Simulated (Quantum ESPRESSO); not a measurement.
# BN: pressure against volume, fitted and tested on a withheld row

System: BN, 1 B and 1 N in the cell, space group F-43m. From the study “BN (F-43m): the optical phonon under strain”.

Method: DFT LDA, scalar-relativistic, plane waves, PseudoDojo norm-conserving pseudopotentials (Quantum ESPRESSO 7.5). Settings shared by all rows: cutoff 92 Ry, 12×12×12 k-mesh, fixed occupations, SCF threshold 1.00e-12 Ry.

Each row is one run; the cell is scaled evenly and the fractional positions agree within 0.0002.

Results; the value marked ? is withheld (times on 4 MPI ranks of Arm Neoverse V2, shared host):

| volume (Å³/atom) | pressure (GPa) | time |
| --- | --- | --- |
| 5.3974 | 27.75 | 3.7 s |
| 5.5696 | ? | 3.6 s |
| 5.7419 | 0.03 | 3.2 s |
| 5.9141 | -11.19 | 3.2 s |
| 6.0864 | -20.96 | 3.9 s |

Q: Fit the rows given and predict the pressure at volume = 5.5696 Å³/atom.

**Law.** The bulk modulus is B = −dP/d ln V, and it changes with volume, so the pressure is fitted as a parabola in u = ln(V/5.7419). In symbols, P = c0 + c1 u + c2 u², with pressure in GPa.

**Fit.** Least squares on 4 rows gives c0 = 0.049274, c1 = -402.716 and c2 = 726.318.

| volume (Å³/atom) | u | computed | fit | computed − fit |
| --- | --- | --- | --- | --- |
| 5.3974 | -0.061873 | 27.75 | 27.747 | 0.003 |
| 5.7419 | 0 | 0.03 | 0.049 | -0.019 |
| 5.9141 | 0.029549 | -11.19 | -11.216 | 0.026 |
| 6.0864 | 0.058267 | -20.96 | -20.950 | -0.010 |

At V = 5.7419, where u = 0, the slope gives B = −dP/d ln V = 403 GPa. The fit crosses zero pressure at u = 1.2e-4, V = 5.743 Å³/atom.

**Prediction.** At volume = 5.5696 Å³/atom, u = -0.030467, so the law predicts 12.993 GPa. The computed value is 12.92 GPa, 0.073 below the prediction (0.6 % of it). The row lies between fitted rows, so this is an interpolation.

[Hosts, paths, dates, database ids (printed as entryN), source tags and the programs' standing remarks are cut or masked in the printed files.]
